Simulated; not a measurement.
# Starting-point dependence of the GW gap of BiSI (Pnma), part 2 of 2

One-shot GW is not self-consistent; how far does the start matter for BiSI (Pnma)?

G0W0 on several functionals, plane waves, PAW. Known limits of the many-body steps: not at the basis limit; no spin-orbit coupling; coarse k mesh.

So far. Step 2 (G0W0 on LDA): The gap on the mesh goes from 1.71 eV to 2.48 eV, a correction of +0.77 eV. Between the two edge states, bare exchange in place of the xc potential would open the gap by 5.89 eV, and correlation takes back 5.12 eV.

The database entry behind the starting cell differs from later determinations by our own check (about 0.6 % short), so it need not match the best structure at ambient conditions.

In doubt: masses and optical values from hybrid runs of this build are listed as unsure (steps 3, 4), which bears on the screening that GW takes from such a start.

**3. G0W0 on HSE06**

One-shot GW remembers its start. Another functional's orbitals and levels show by how much.

This step: G0W0 on HSE06, plane waves, PAW.

File input.yaml:

```yaml
crystal:
  lattice:
    - [8.46, 0.0, 0.0]
    - [0.0, 4.14, 0.0]
    - [0.0, 0.0, 10.15]
  atoms:
    - { symbol: Bi, position: [0.1320060438, 0.25, 0.8749176334] }
    - { symbol: Bi, position: [0.8679939562, 0.75, 0.1250823666] }
    - { symbol: Bi, position: [0.6320060438, 0.25, 0.6250823666] }
    - { symbol: Bi, position: [0.3679939562, 0.75, 0.3749176334] }
    - { symbol: S, position: [0.8388815595, 0.25, 0.9515667406] }
    - { symbol: S, position: [0.1611184405, 0.75, 0.0484332594] }
    - { symbol: S, position: [0.3388815595, 0.25, 0.5484332594] }
    - { symbol: S, position: [0.6611184405, 0.75, 0.4515667406] }
    - { symbol: I, position: [0.5138404641, 0.25, 0.16973539] }
    - { symbol: I, position: [0.4861595359, 0.75, 0.83026461] }
    - { symbol: I, position: [1.0138404641, 0.25, 0.33026461] }
    - { symbol: I, position: [-0.0138404641, 0.75, 0.66973539] }
kpoints:
  mp_grid: { grid: [2, 4, 2] }
hamiltonian:
  xc: hse06
scf:
  occupations: { method: fixed }
gw:
  n_empty_bands: 1061
  ecut_chi: 120.0
  qp_bands: [v4, c4]
  qp_kpoints: band_edges
  screening: { model: contour_deformation }
```

Command:

```sh
dft run input.yaml --threads 3 --pin off --max-ram 92160MiB --backend cuda --events-out ev --progress --plain --runs-dir out --devices 1 --max-vram 13GiB
```

Numbers of over 12 decimals in the logs are rounded to 6 here.

Log:

```text
GPUs: using 1 of 1 available (devices: 1).
[...]
davidson cushion auto → on  (no smearing: the cushion is to keep the highest requested band from converging to the state above it; pin scf.eigensolver.cushion to override)
[...]
GPU FFT provider: cuFFT
GPU libraries: cuBLAS 13.8.2, cuFFT 12.4.0, cuSOLVER 12.3.4
Crystal: 12 atoms, lattice volume = 355.498 Å³
Basis set: ecut = 420 eV, 6893 PW (Γ)
Bands: 92, of which v1, the nominal top of the filled ones, is band 76 counted from 1 (75 counted from 0)
Symmetry: 8 space group operations
[...]
k-points: 12 of 16
[...]
GPU buffer pool allocated for 129600 grid points (all kernels)
[...]
SCF iter   1: F=—  HF=-83250.652363 eV  |F-HF|=—  |Δ(HF+E_count)|=         —  Δρ=1.16e-3  dr2=3.00e-3  ethr=1.77e-3  ⟨swp⟩=11.9  Hψ=5018  notcnv=0
[...]
SCF iter   4: F=-83250.661490 eV  HF=-83250.661524 eV  |F-HF|=3.37e-5  |Δ(HF+E_count)|=   2.68e-4  Δρ=1.05e-4  dr2=7.43e-5  ethr=2.37e-7  ⟨swp⟩=4.0  Hψ=2969  notcnv=0
SCF 1 stopped early in 4 iterations: F = -83250.661490 eV  dr2 = 7.43e-5
[...]
GPU FFT provider: cuFFT
GPU libraries: cuBLAS 13.8.2, cuFFT 12.4.0, cuSOLVER 12.3.4
[...]
GPU buffer pool allocated for 129600 grid points (all kernels)
[...]
Frozen-core exchange: fock
[...]
Internal energy: -83286.323742 eV  (E = F + TS)
E sigma→0 (E₀):  -83286.323742 eV
Fermi energy:    6.945759 eV
[...]
--- Band table (eV; the first three rows and the last of 12) ---
  k-point 0: bands = [... 72 lower, 6.2940, 6.3616, 6.5469, 6.6201, 9.6690, 9.8387, 10.2596, 10.3946, ... 3 higher]
  k-point 1: bands = [... 72 lower, 6.4494, 6.4494, 6.9458, 6.9458, 9.5630, 9.5630, 10.1998, 10.1998, ... 3 higher]
  k-point 2: bands = [... 72 lower, 6.5510, 6.7029, 6.7955, 6.8689, 10.0393, 10.5700, 10.5828, 10.6189, ... 3 higher]
  k-point 11: bands = [... 72 lower, 6.4847, 6.4847, 6.4847, 6.4847, 10.5016, 10.5016, 10.5016, 10.5016, ... 3 higher]
  guard bands above this table: 9 of the run's 92 bands. The solve was not asked for them (output.publish_guard_bands: true or output.eigenvalues: true publishes all)
[...]
0    73      6.2940   -17.4655     1.7544   -15.4611  0.7714     6.0430     6.0441  root
     0    74      6.3616   -17.5883     1.7549   -15.6065  0.7708     6.1339     6.1347  root
     0    75      6.5469   -17.4617     1.7637   -15.5147  0.7678     6.3631     6.3636  root
     0    76      6.6201   -17.3836     1.6653   -15.5450  0.7692     6.4463     6.4467  root
     0    77      9.6690    -9.9396    -3.2549   -13.2141  0.8008     9.6886     9.6886  root
     0    78      9.8387    -9.9791    -3.3535   -13.4105  0.7971     9.9165     9.9164  root
     0    79     10.2596    -9.9157    -3.4553   -13.4665  0.7958    10.3552    10.3551  root
     0    80     10.3946    -9.7975    -3.5457   -13.3867  0.7932    10.4382    10.4382  root
[...]
11    77     10.5016    -9.4787    -3.5381   -13.0746  0.7945    10.5594    10.5593  root
    11    78     10.5016    -9.4787    -3.5381   -13.0746  0.7945    10.5594    10.5593  root
    11    79     10.5016    -9.4787    -3.5381   -13.0746  0.7945    10.5594    10.5593  root
    11    80     10.5016    -9.4787    -3.5381   -13.0746  0.7945    10.5594    10.5593  root
[key lines of the parts left out:]
Free energy (F): -83286.323742 eV
```

Wall time 5.7 min (1 × NVIDIA H100 80GB HBM3 (shared by 6 runs) with 3 threads of AMD EPYC 7R13 (Zen 3), shared host); peak memory 5.4 GiB.

This step gave:

- bands summed: 1137
- RPA ε∞ on this mesh (eigenvalues): 6.162, 7.449, 9.094
- plane waves in the screening matrix: 1063
- q-points in the mesh: 16
- G0W0 gap on the mesh: 2.819 eV
- k of the valence top: 0, 0, -0.5
- k of the conduction bottom: -0.5, 0, -0.5
- starting gap on the mesh: 2.575 eV
- Z at the valence top: 0.7752
- Z at the conduction bottom: 0.8049
- least direct G0W0 gap on the computed points: 2.843 eV

Against the run with 2×4×2 mesh, 1061 empty bands, screening to 120 eV on LDA, the gap moves by +0.34 eV, while the start moved by +0.87 eV.

**4. G0W0 on PBE0**

This step: G0W0 on PBE0, plane waves, PAW.

Changes to input.yaml since step 3:

```diff
@@ -21,3 +21,3 @@
 hamiltonian:
-  xc: hse06
+  xc: pbe0
 scf:
```

Log:

```text
GPUs: using 1 of 1 available (devices: 1).
[...]
GPU FFT provider: cuFFT
GPU libraries: cuBLAS 13.8.2, cuFFT 12.4.0, cuSOLVER 12.3.4
Crystal: 12 atoms, lattice volume = 355.498 Å³
Basis set: ecut = 420 eV, 6893 PW (Γ)
Bands: 92, of which v1, the nominal top of the filled ones, is band 76 counted from 1 (75 counted from 0)
Symmetry: 8 space group operations
[...]
k-points: 12 of 16
[...]
0    79     10.5859    -9.8739    -3.3795   -13.1077  0.8104    10.4404    10.4402  root
     0    80     10.7269    -9.7473    -3.4667   -13.0144  0.8083    10.5276    10.5272  root
[...]
11    77     10.8324    -9.4324    -3.4550   -12.7041  0.8093    10.6494    10.6491  root
    11    78     10.8324    -9.4324    -3.4550   -12.7041  0.8093    10.6494    10.6491  root
    11    79     10.8324    -9.4324    -3.4550   -12.7041  0.8093    10.6494    10.6491  root
    11    80     10.8324    -9.4324    -3.4550   -12.7041  0.8093    10.6494    10.6491  root
[key lines of the parts left out:]
Free energy (F): -83271.112554 eV
Fermi energy:    6.610295 eV
```

Elapsed: 6.6 min, on 1 × NVIDIA H100 80GB HBM3 (shared by 6 runs) with 3 threads; peak memory 5.4 GiB; 8.8 min of CPU time.

This step gave:

| Item | Value |
| --- | --- |
| bands summed | 1137 |
| RPA ε∞ on this mesh (eigenvalues) | 5.551, 6.566, 7.906 |
| plane waves in the screening matrix | 1063 |
| G0W0 gap on the mesh | 3.000 eV |
| k of the valence top | 0, 0, -0.5 |
| k of the conduction bottom | -0.5, 0, -0.5 |
| starting gap on the mesh | 3.223 eV |
| least direct G0W0 gap on the computed points | 3.022 eV |

Against the run with 2×4×2 mesh, 1061 empty bands, screening to 120 eV on HSE06, the gap moves by +0.18 eV, while the start moved by +0.65 eV.

**5. Side by side**

All on the 2×4×2 mesh with 1061 empty bands and screening to 120 eV. Times are wall times on 1 × NVIDIA H100 80GB HBM3 (shared by 6 runs) with 3 threads of AMD EPYC 7R13 (Zen 3), shared host, good to a factor of about two.

| start | starting gap (eV) | shift (eV) | G0W0 gap (eV) | RPA ε∞ (harmonic mean) | Z (valence, conduction) | time |
| --- | --- | --- | --- | --- | --- | --- |
| LDA | 1.71 | +0.77 | 2.48 | 10.24 | 0.74, 0.78 | 2.2 min |
| HSE06 | 2.58 | +0.24 | 2.82 | 7.38 | 0.78, 0.80 | 5.7 min |
| PBE0 | 3.22 | −0.22 | 3.00 | 6.54 | 0.79, 0.82 | 6.6 min |

The parts of the quasiparticle energy at the two band edges (eV; QP = start + Σx + Σc − Vxc):

| run | edge | start | Σx | Σc | Vxc | Z | QP |
| --- | --- | --- | --- | --- | --- | --- | --- |
| LDA | valence top | 7.22 | -17.53 | 1.61 | -15.55 | 0.74 | 6.85 |
| LDA | conduction bottom | 8.93 | -9.97 | -3.50 | -13.88 | 0.78 | 9.33 |
| HSE06 | valence top | 6.95 | -17.59 | 1.55 | -15.84 | 0.78 | 6.74 |
| HSE06 | conduction bottom | 9.52 | -9.54 | -3.45 | -13.03 | 0.80 | 9.56 |
| PBE0 | valence top | 6.61 | -17.60 | 1.46 | -16.17 | 0.79 | 6.64 |
| PBE0 | conduction bottom | 9.83 | -9.50 | -3.38 | -12.69 | 0.82 | 9.64 |

For a hybrid start, Vxc holds its share of exact exchange.

**6. What came out**

| Item | Value |
| --- | --- |
| G0W0@LDA | 2.48 eV (start 1.71 eV) |
| G0W0@HSE06 | 2.82 eV (start 2.58 eV) |
| G0W0@PBE0 | 3.00 eV (start 3.22 eV) |
| known limits | not at the basis limit; no spin-orbit coupling; coarse k mesh |

**Reading.** The starting gaps span 1.52 eV and the G0W0 gaps 0.52 eV. Between LDA and PBE0, 0.52 eV of the 1.52 eV survives, 35 %. PBE0 screens less than LDA (ε∞ 6.54 against 10.24). Of the 0.52 eV by which its G0W0 gap is higher, the correlation part gives +0.28 eV, and exchange with the one-particle terms, which follow the orbitals, +0.25 eV. On PBE0 the correction is negative: that start lies above its own G0W0 value. The smallest correction, −0.22 eV, is on PBE0, the start nearest to reproducing itself, though another is as near within the errors. Bands and cutoff are finite, so the gap is not at the basis limit. The miss can reach some tenths of an eV and take either sign; the mesh is an error of its own. The 2×4×2 mesh is coarse for this cell (its supercell is 17 Å along the shortest edge). The RPA ε∞ on it, from the LDA start, is 8.15, 10.67 and 13.06; such meshes misread the long-range screening, most where the gap is narrow. The program warns that the mesh is coarse for exact exchange, which bears on the hybrid start's gap. Where an edge is built on 6p states of lead, bismuth or thallium, scalar-relativistic gaps usually stand too wide, by a few tenths to over one eV. The many-body steps are scalar-relativistic: spin-orbit coupling is not in them.

[Paths, hosts, dates, memory and timing lines, banners, echoed tables and standing remarks are left out of the program output.]

[Logs are printed without paths, hosts, clocks, repeated set-up lines and the standing remarks that a program may print on its own settings, such as how far it seeks lower states.]

[Runs of the session that timed out or met a known fault of the program may be left out.]

[Cells called generated may have been cut or substituted from an entry of the Crystallography Open Database or the Materials Project.]

[Hosts, paths, dates, database ids (printed as entryN), source tags and the programs' standing remarks are cut or masked in the printed files.]
